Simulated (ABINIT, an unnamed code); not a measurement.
## Quasiparticle gap of TlBr (Pm-3m) in ABINIT

Wanted: ground state, empty states, screening and self-energy for TlBr (Pm-3m).

Program: ABINIT 10.8.3. Level of theory: PBE and many-body steps on it, plane waves. Results are calculated unless marked as measured.

### 1. The starting structure

The structure is cubic, space group Pm-3m (No. 221). Conventional cell: a = 3.980 Å, b = 3.980 Å, c = 3.980 Å, α = 90.00°, β = 90.00°, γ = 90.00°. Nearest to Tl lie 8 Br at 3.45 Å. Nearest to Br lie 8 Tl at 3.45 Å. Farther neighbours and most contacts between anions are not listed.

The cell and positions come from the Crystallography Open Database and are kept as given unless a step says otherwise. Spin-orbit coupling is left out unless a step names it.

### 2. Ground state

This step: ABINIT 10.8.3; DFT, PBE, plane waves, norm-conserving pseudopotentials.

The ground-state density comes first.

File run.abi:

```
acell 3*1.0 Angstrom
rprim 
  3.980000000000 0.000000000000 0.000000000000
  0.000000000000 3.980000000000 0.000000000000
  0.000000000000 0.000000000000 3.980000000000
ntypat 2
znucl 81 35
natom 2
typat 1 2
xred 
  0.000000000000 0.000000000000 0.000000000000
  0.500000000000 0.500000000000 0.500000000000
pp_dirpath "pseudos"
pseudos "Tl.upf, Br.upf"
ecut 34
ngkpt 6 6 6
nshiftk 1
shiftk 0 0 0
kptopt 1
chksymbreak 0
nband 24
occopt 1
tolvrs 1e-10
nstep 60
prtwf 0
optforces 0
optstress 0
indata_prefix "in"
outdata_prefix "out"
tmpdata_prefix "tmp"
```

Command:

```
$ OMP_NUM_THREADS=1 mpirun -n 8 abinit run.abi > log
```

Numbers of over 12 decimals in the logs are rounded to 6 here.

Output:

```text
.Version 10.8.3 of ABINIT. v10.8.2 released Aug 2026.

 Symmetries : space group Pm -3 m (#221); Bravais cP (primitive cubic)
================================================================================
 Values of the parameters that define the memory need of the present run
     intxc =       0    ionmov =       0      iscf =       7    lmnmax =       7
     lnmax =       7     mgfft =      40  mpssoang =       4    mqgrid =    3001
     natom =       2  nloc_mem =       1    nspden =       1   nspinor =       1
    nsppol =       1      nsym =      48    n1xccc =    2501    ntypat =       2
    occopt =       1   xclevel =       2
-    mband =          24        mffmem =           1         mkmem =           3
       mpw =        4052          nfft =       64000          nkpt =          20
================================================================================
  Rough estimation (10% accuracy) of disk space for files :
================================================================================

--------------------------------------------------------------------------------
------------- Echo of variables that govern the present computation ------------
--------------------------------------------------------------------------------
 -outvars: echo values of preprocessed input variables --------
            acell      1.8897261259E+00  1.8897261259E+00  1.8897261259E+00 Bohr

      chksymbreak           0
             ecut      3.40000000E+01 Hartree
-          fftalg         312

              ixc     -101130
              kpt      0.00000000E+00  0.00000000E+00  0.00000000E+00
                       1.66666667E-01  0.00000000E+00  0.00000000E+00
                       3.33333333E-01  0.00000000E+00  0.00000000E+00
                       5.00000000E-01  0.00000000E+00  0.00000000E+00
                       1.66666667E-01  1.66666667E-01  0.00000000E+00
                       3.33333333E-01  1.66666667E-01  0.00000000E+00
                       5.00000000E-01  1.66666667E-01  0.00000000E+00
                       3.33333333E-01  3.33333333E-01  0.00000000E+00
                       5.00000000E-01  3.33333333E-01  0.00000000E+00
   [... 9 further rows ...]
                       5.00000000E-01  5.00000000E-01  3.33333333E-01
                       5.00000000E-01  5.00000000E-01  5.00000000E-01
         kptrlatt        6    0    0      0    6    0      0    0    6
          kptrlen      4.51266599E+01
P           mkmem           3
            natom           2
            nband          24
            ngfft          40      40      40
             nkpt          20
            nstep          60
             nsym          48
           ntypat           2
              occ      2.000000  2.000000  2.000000  2.000000  2.000000  2.000000
                       2.000000  2.000000  2.000000  2.000000  2.000000  2.000000
                       2.000000  2.000000  2.000000  2.000000  2.000000  2.000000
                       2.000000  0.000000  0.000000  0.000000  0.000000  0.000000
        optforces           0
        optstress           0
            prtwf           0
            rprim      3.9800000000E+00  0.0000000000E+00  0.0000000000E+00
[...]
spgroup         221

           tolvrs      1.00000000E-10

             xred      0.0000000000E+00  0.0000000000E+00  0.0000000000E+00
[...]
znucl       81.00000   35.00000

================================================================================

 chkinp: Checking input parameters for consistency.

================================================================================
== DATASET  1 ==================================================================
-   mpi_nproc: 8, omp_nthreads: 1 (-1 if OMP is not activated)

--- !DatasetInfo
iteration_state: {dtset: 1, }
dimensions: {natom: 2, nkpt: 20, mband: 24, nsppol: 1, nspinor: 1, nspden: 1, mpw: 4052, }
cutoff_energies: {ecut:  34.0, pawecutdg:  -1.0, }
electrons: {nelect:   3.80000000E+01, charge:   0.00000000E+00, occopt:   1.00000000E+00, tsmear:   1.00000000E-02, }

 Real(R)+Recip(G) space primitive vectors, cartesian coordinates (Bohr,Bohr^-1):
 R(1)=  7.5211100  0.0000000  0.0000000  G(1)=  0.1329591  0.0000000  0.0000000
 R(2)=  0.0000000  7.5211100  0.0000000  G(2)=  0.0000000  0.1329591  0.0000000
 R(3)=  0.0000000  0.0000000  7.5211100  G(3)=  0.0000000  0.0000000  0.1329591
 Unit cell volume ucvol=  4.2544735E+02 bohr^3
 Angles (23,13,12)=  9.00000000E+01  9.00000000E+01  9.00000000E+01 degrees

 getcut: wavevector=  0.0000  0.0000  0.0000  ngfft=  40  40  40
         ecut(hartree)=     34.000   => boxcut(ratio)=   2.02616

--- Pseudopotential description ------------------------------------------------
- Tl Generated using ONCVPSP code by D. R. Hamann
- 81.00000  21.00000  220201                  znucl, zion, pspdat
12 -101130 3 -1 2026                          pspcod,pspxc,lmax,lloc,mmax
     nproj     2     2     2     1
  pspatm : epsatm=   25.91746799
         --- l  ekb(1:nproj) -->
[...]
3    7.670230
 pspatm: atomic psp has been read  and splines computed

- Br Generated using ONCVPSP code by D. R. Hamann
- 35.00000  17.00000  171031                  znucl, zion, pspdat
12 -101130 2 -1 1098                          pspcod,pspxc,lmax,lloc,mmax
     nproj     2     2     2     0
  pspatm : epsatm=   32.00824270
         --- l  ekb(1:nproj) -->
[...]
2   -9.090900   -4.055053
 pspatm: atomic psp has been read  and splines computed

   2.20117701E+03                                ecore*ucvol(ha*bohr**3)
--------------------------------------------------------------------------------

_setup2: Arith. and geom. avg. npw (full set) are    4029.292    4029.272

================================================================================

--- !BeginCycle
iteration_state: {dtset: 1, }
solver: {iscf: 7, nstep: 60, nline: 4, wfoptalg: 0, }
tolerances: {tolvrs: 1.00E-10, }

     iter   Etot(hartree)      deltaE(h)  residm     vres2
 ETOT  1  -326.29565021150    -3.263E+02 2.630E-01 9.633E+01
 ETOT  2  -326.49110814108    -1.955E-01 1.140E-02 8.344E+00
 ETOT  3  -326.49341046282    -2.302E-03 1.004E-03 2.155E-01
 ETOT  4  -326.49345603919    -4.558E-05 1.602E-03 8.047E-02
 ETOT  5  -326.49346659537    -1.056E-05 3.218E-04 1.979E-03
 ETOT  6  -326.49346737207    -7.767E-07 5.520E-04 8.226E-05
 ETOT  7  -326.49346738454    -1.247E-08 1.319E-04 8.915E-07
 ETOT  8  -326.49346738471    -1.643E-10 4.111E-04 1.951E-08
 ETOT  9  -326.49346738471    -3.638E-12 1.088E-04 9.113E-10
 ETOT 10  -326.49346738471     2.444E-12 2.340E-04 1.681E-11

 At SCF step   10       vres2   =  1.68E-11 < tolvrs=  1.00E-10 =>converged.

--- !ResultsGS
iteration_state: {dtset: 1, }
comment   : Summary of ground state results
lattice_vectors:
- [  7.5211100,   0.0000000,   0.0000000, ]
- [  0.0000000,   7.5211100,   0.0000000, ]
- [  0.0000000,   0.0000000,   7.5211100, ]
lattice_lengths: [   7.52111,    7.52111,    7.52111, ]
lattice_angles: [ 90.000,  90.000,  90.000, ] # degrees, (23, 13, 12)
lattice_volume:   4.2544735E+02
convergence: {deltae:  2.444E-12, res2:  1.681E-11, residm:  2.340E-04, diffor:  0.000E+00, }
etotal    :  -3.26493467E+02
entropy   :   0.00000000E+00
fermie    :   1.40602578E-01
cartesian_stress_tensor: null
pressure_GPa: null
xred      :
- [  0.0000E+00,   0.0000E+00,   0.0000E+00, Tl]
- [  5.0000E-01,   5.0000E-01,   5.0000E-01, Br]
cartesian_forces: null
force_length_stats: {min: null, max: null, mean: null, }

 Integrated electronic density in atomic spheres:
 ------------------------------------------------
 Atom  Sphere_radius  Integrated_density
    1        2.00000         17.33463539
    2        2.00000         14.19170026
================================================================================

 ----iterations are completed or convergence reached----

 Mean square residual over all n,k,spin=   87.046E-08; max=  23.395E-05
 reduced coordinates (array xred) for    2 atoms
       0.000000000000      0.000000000000      0.000000000000
       0.500000000000      0.500000000000      0.500000000000
 rms dE/dt=  0.0000E+00; max dE/dt=  0.0000E+00; dE/dt below (all hartree)
    1       0.000000000000      0.000000000000      0.000000000000
    2       0.000000000000      0.000000000000      0.000000000000

 cartesian coordinates (angstrom) at end:
    1      0.000000     0.000000     0.000000
    2      1.990000     1.990000     1.990000
 length scales=  1.889726125908  1.889726125908  1.889726125908 bohr
              =  1.000000000000  1.000000000000  1.000000000000 angstroms
 prteigrs : about to open file out_EIG
 Fermi (or HOMO) energy (hartree) =   0.14060   Average Vxc (hartree)=  -0.34822
 Eigenvalues (hartree) for nkpt=  20  k points:
 kpt#   1, nband= 24, wtk=  0.00463, kpt=  0.0000  0.0000  0.0000 (reduced coord)
  -4.46988   -2.45276   -2.45276   -2.45276   -2.04517   -2.04517   -2.04517   -2.04516
  -2.04516   -0.36422   -0.23094   -0.23094   -0.22448   -0.22448   -0.22448   -0.03016
   0.09279    0.09279    0.09279    0.39857    0.39857    0.40627    0.40627    0.40627
 prteigrs : prtvol=0 or 1, do not print more k-points.

--- !EnergyTerms
iteration_state     : {dtset: 1, }
comment             : Components of total free energy in Hartree
kinetic             :  1.32442376936394E+02
hartree             :  9.21343225457668E+01
xc                  : -5.66693693132428E+01
Ewald energy        : -1.75759259554774E+02
psp_core            :  5.17379419602164E+00
local_psp           : -2.81665086809098E+02
non_local_psp       : -4.21502453857751E+01
total_energy        : -3.26493467384707E+02
total_energy_eV     : -8.88433984779487E+03
band_energy         : -4.66096688406452E+01

== END DATASET(S) ==============================================================
================================================================================

 -outvars: echo values of variables after computation  --------
           etotal     -3.2649346738E+02
            nband          24
             nkpt          20
          spgroup         221
 [... the other variables as echoed above ...]

 Calculation completed.
```

The job ended after 7.4 s (8 MPI ranks of AMD EPYC 9R45, shared host; peak memory 0.64 GiB).

Numbers from this step:

```yaml
total_energy: -8884.3398 eV
gap: 1.863 eV
k_of_the_valence_top: 0.5, 0, 0
k_of_the_conduction_bottom: 0.5, 0, 0
least_direct_gap: 1.863 eV
```

The gap is direct, at (0.500, 0.000, 0.000).

(Part 1 of 3 ends here.)

[Paths, hosts, dates, memory and timing lines, banners, echoed tables and standing remarks are left out of the program output.]

[Logs are printed without paths, hosts, clocks, repeated set-up lines and the standing remarks that a program may print on its own settings, such as how far it seeks lower states.]

[Runs of the session that timed out or met a known fault of the program may be left out.]

[Hosts, paths, dates, database ids (printed as entryN), source tags and the programs' standing remarks are cut or masked in the printed files.]

[G0W0 gaps are taken among the corrected bands and points alone; a level outside them can change the order at an edge.]

[Where the unnamed code stands beside ABINIT at settings called matched, ABINIT's density can come from a denser mesh and the files from another edition; pairs whose starting gaps differed by over 0.03 eV were left out, so agreement reads better than it is.]
